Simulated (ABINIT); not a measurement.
# LiF (P6_3mc): G0W0 in ABINIT against the wavefunction cutoff in GW, part 2 of 2

How does the gap of LiF (P6_3mc) converge in the wavefunction cutoff in GW?

ABINIT 10.8.3; LDA and many-body steps on it, plane waves. Known limits of the many-body steps: not at the basis limit; coarse k mesh.

So far. Step 2 (Screening, 3×3×2 mesh, 26 bands, screening to 106.1 eV): Local fields lower ε∞ by 3 %. On a Γ-centred mesh this coarse the value itself is usually too large, while a short band sum pulls it down. Step 5 (18 Ha): The gap on the mesh goes from 7.63 eV to 12.30 eV, a correction of +4.68 eV.

## 7. 27 Ha

This step: G0W0 on LDA, plane waves, norm-conserving pseudopotentials.

run.abi reads:

```
acell 3*1.0 Angstrom
rprim 
  3.060939817494 -0.000000000024 0.000000000000
  -1.530469908727 2.650851641417 0.000000000000
  0.000000000000 0.000000000000 4.807324570000
ntypat 2
znucl 3 9
natom 4
typat 1 1 2 2
xred 
  0.333333333333 0.666666666667 0.381154260000
  0.666666666667 0.333333333333 0.881154260000
  0.333333333333 0.666666666667 0.993843740000
  0.666666666667 0.333333333333 0.493843740000
pp_dirpath "pseudos"
pseudos "Li.upf, F.upf"
ecut 36
ngkpt 3 3 2
nshiftk 1
shiftk 0 0 0
kptopt 1
chksymbreak 0
istwfk *1
occopt 1
irdwfk 1
optdriver 4
nband 26
gwcalctyp 0
ecutsigx 27
symsigma 1
nkptgw 1
kptgw 
  0.0000000000 0.0000000000 0.0000000000
bdgw 
  8 12
ecuteps 3.9
irdscr 1
ppmodel 1
ecutwfn 27
indata_prefix "in"
outdata_prefix "out"
tmpdata_prefix "tmp"
```

Command:

```sh
> OMP_NUM_THREADS=1 mpirun -n 4 abinit run.abi > log
```

Output:

```text
.Version 10.8.3 of ABINIT. v10.8.2 released Aug 2026.

 Symmetries : space group P6_3 m c (#186); Bravais hP (primitive hexag.)
[... echo of the input left out ...]
== DATASET  1 ==================================================================
-   mpi_nproc: 4, omp_nthreads: 1 (-1 if OMP is not activated)

--- !DatasetInfo
iteration_state: {dtset: 1, }
dimensions: {natom: 4, nkpt: 6, mband: 26, nsppol: 1, nspinor: 1, nspden: 1, mpw: 1782, }
cutoff_energies: {ecut:  27.0, pawecutdg:  -1.0, }
[...]
10  -2.751 -22.529 -30.128   4.771   0.823  -0.215 -24.858  -2.329  -5.080
       11   4.878  -9.843  -4.914  -2.195   0.901  -0.110  -7.379   2.464   7.341
       12   9.090 -12.242  -6.687  -2.056   0.885  -0.130  -9.144   3.097  12.187

== END DATASET(S) ==============================================================
================================================================================

 -outvars: echo values of variables after computation  --------
           etotal      0.0000000000E+00
            nband          26
             nkpt           6
          spgroup         186
 [... the other variables as echoed above ...]

 Calculation completed.
```

It took 1.7 s on 4 MPI ranks of Arm Neoverse V2, shared host; peak memory 0.09 GiB.

This step gave:

```
G0W0 gap on the points computed              : 12.42 eV
starting gap on the mesh                     : 7.629 eV
k of the valence top                         : 0, 0, 0
k of the conduction bottom                   : 0, 0, 0
least direct G0W0 gap on the computed points : 12.42 eV
```

Against the run before, the gap moves by +0.117 eV.

## 8. Screening, 3×3×2 mesh, 26 bands, screening to 106.1 eV

This step: RPA screening on LDA, plane waves, norm-conserving pseudopotentials.

Edit run.abi of step 7 so:

```diff
@@ -25,16 +25,8 @@
 irdwfk 1
-optdriver 4
+optdriver 3
 nband 26
-gwcalctyp 0
-ecutsigx 27
-symsigma 1
-nkptgw 1
-kptgw 
-  0.0000000000 0.0000000000 0.0000000000
-bdgw 
-  8 12
 ecuteps 3.9
-irdscr 1
-ppmodel 1
-ecutwfn 27
+inclvkb 2
+awtr 1
+symchi 1
 indata_prefix "in"
```

Output:

```text
.Version 10.8.3 of ABINIT. v10.8.2 released Aug 2026.

 Symmetries : space group P6_3 m c (#186); Bravais hP (primitive hexag.)
[... echo of the input left out ...]
== DATASET  1 ==================================================================
-   mpi_nproc: 4, omp_nthreads: 1 (-1 if OMP is not activated)

--- !DatasetInfo
iteration_state: {dtset: 1, }
dimensions: {natom: 4, nkpt: 6, mband: 26, nsppol: 1, nspinor: 1, nspden: 1, mpw: 2730, }
cutoff_energies: {ecut:  36.0, pawecutdg:  -1.0, }
[...]
--------------------------------------------------------------------------------
[... chi0 elements left out ...]
 For q-point:  0.000010 0.000020 0.000030
  dielectric constant =   1.8223
  dielectric constant without local fields =   1.8797

  Average fulfillment of the sum rule on Im[epsilon] for q-point    1 :     22.57  [%]
[... wings left out ...]
  q-point number  2        q = ( 0.333333, 0.000000, 0.000000) [r.l.u.]
--------------------------------------------------------------------------------
[... chi0 elements left out ...]
  Average fulfillment of the sum rule on Im[epsilon] for q-point    2 :     29.88  [%]

 [... 4 further q-points ...]
```

It took 2.3 s on 4 MPI ranks; peak memory 0.1 GiB; 8.8 s of CPU time.

This step gave:

```yaml
eps_infinity_with_local_fields_on_this_mesh_along_the_program_s_q_direction: 1.822
the_same_without_local_fields: 1.880
plasma_frequency: 26.59 eV
plane_waves_in_the_screening_matrix: 99
```

## 9. 36 Ha

This step: G0W0 on LDA, plane waves, norm-conserving pseudopotentials.

Edit run.abi of step 8 so:

```diff
@@ -25,8 +25,15 @@
 irdwfk 1
-optdriver 3
+optdriver 4
 nband 26
+gwcalctyp 0
+ecutsigx 36
+symsigma 1
+nkptgw 1
+kptgw 
+  0.0000000000 0.0000000000 0.0000000000
+bdgw 
+  8 12
 ecuteps 3.9
-inclvkb 2
-awtr 1
-symchi 1
+irdscr 1
+ppmodel 1
 indata_prefix "in"
```

Output:

```text
.Version 10.8.3 of ABINIT. v10.8.2 released Aug 2026.

 Symmetries : space group P6_3 m c (#186); Bravais hP (primitive hexag.)
[... echo of the input left out ...]
== DATASET  1 ==================================================================
-   mpi_nproc: 4, omp_nthreads: 1 (-1 if OMP is not activated)

--- !DatasetInfo
iteration_state: {dtset: 1, }
dimensions: {natom: 4, nkpt: 6, mband: 26, nsppol: 1, nspinor: 1, nspden: 1, mpw: 2730, }
cutoff_energies: {ecut:  36.0, pawecutdg:  -1.0, }
[...]
10  -2.751 -22.530 -30.170   4.775   0.823  -0.215 -24.888  -2.359  -5.110
       11   4.878  -9.847  -4.920  -2.193   0.901  -0.110  -7.385   2.463   7.341
       12   9.090 -12.247  -6.707  -2.054   0.885  -0.130  -9.161   3.085  12.175

== END DATASET(S) ==============================================================
================================================================================

 -outvars: echo values of variables after computation  --------
           etotal      0.0000000000E+00
            nband          26
             nkpt           6
          spgroup         186
 [... the other variables as echoed above ...]

 Calculation completed.
```

Elapsed: 1.8 s, on 4 MPI ranks; peak memory 0.09 GiB; 6.9 s of CPU time.

Numbers from this step:

| Item | Value |
| --- | --- |
| G0W0 gap on the points computed | 12.45 eV |
| starting gap on the mesh | 7.629 eV |
| k of the valence top | 0, 0, 0 |
| k of the conduction bottom | 0, 0, 0 |
| least direct G0W0 gap on the computed points | 12.45 eV |

Against the run before, the gap moves by +0.030 eV.

## 10. Side by side

Times are wall times on 4 MPI ranks of Arm Neoverse V2, shared host, good to a factor of about two. A run's time includes the screening step that it read.

```csv
run,mesh,bands,screening cutoff (eV),DFT gap (eV),gap on the mesh (eV),direct (eV),ε∞ used,time
10.8 Ha,3×3×2,26,106.1,7.629,12.094,12.094,1.90,3.3 s
18 Ha,3×3×2,26,106.1,7.629,12.304,12.304,1.84,3.5 s
27 Ha,3×3×2,26,106.1,7.629,12.421,12.421,1.82,3.8 s
36 Ha,3×3×2,26,106.1,7.629,12.451,12.451,1.82,4.1 s
```

## 11. Summary of results

```json
{"10.8 Ha": "12.094 eV", "18 Ha": "12.304 eV", "27 Ha": "12.421 eV", "36 Ha": "12.451 eV", "known limits": "not at the basis limit; coarse k mesh"}
```

The setting moved: wavefunction cutoff in GW. From 10.8 Ha to 36 Ha the gap moves by +0.36 eV. The last step still moves it by +0.030 eV. Bands and screening cutoff are coupled, so a series along one setting does not show full convergence. The exchange cutoff follows the wavefunction cutoff here. Bands and cutoff are finite, so the gap is not at the basis limit. The miss can reach some tenths of an eV and take either sign; the mesh is an error of its own. In the G0W0 runs levels were corrected at 1 k point alone, so a gap called «on the mesh» is the least over those, and an edge elsewhere would be missed. The 3×3×2 mesh is coarse for this cell, which bears on the long-range parts of exchange and screening.

[Paths, hosts, dates, memory and timing lines, banners, echoed tables and standing remarks are left out of the program output.]

[Logs are printed without paths, hosts, clocks, repeated set-up lines and the standing remarks that a program may print on its own settings, such as how far it seeks lower states.]

[Runs of the session that timed out or met a known fault of the program may be left out.]

[Hosts, paths, dates, database ids (printed as entryN), source tags and the programs' standing remarks are cut or masked in the printed files.]

[G0W0 gaps are taken among the corrected bands and points alone; a level outside them can change the order at an edge.]

[Where the unnamed code stands beside ABINIT at settings called matched, ABINIT's density can come from a denser mesh and the files from another edition; pairs whose starting gaps differed by over 0.03 eV were left out, so agreement reads better than it is.]
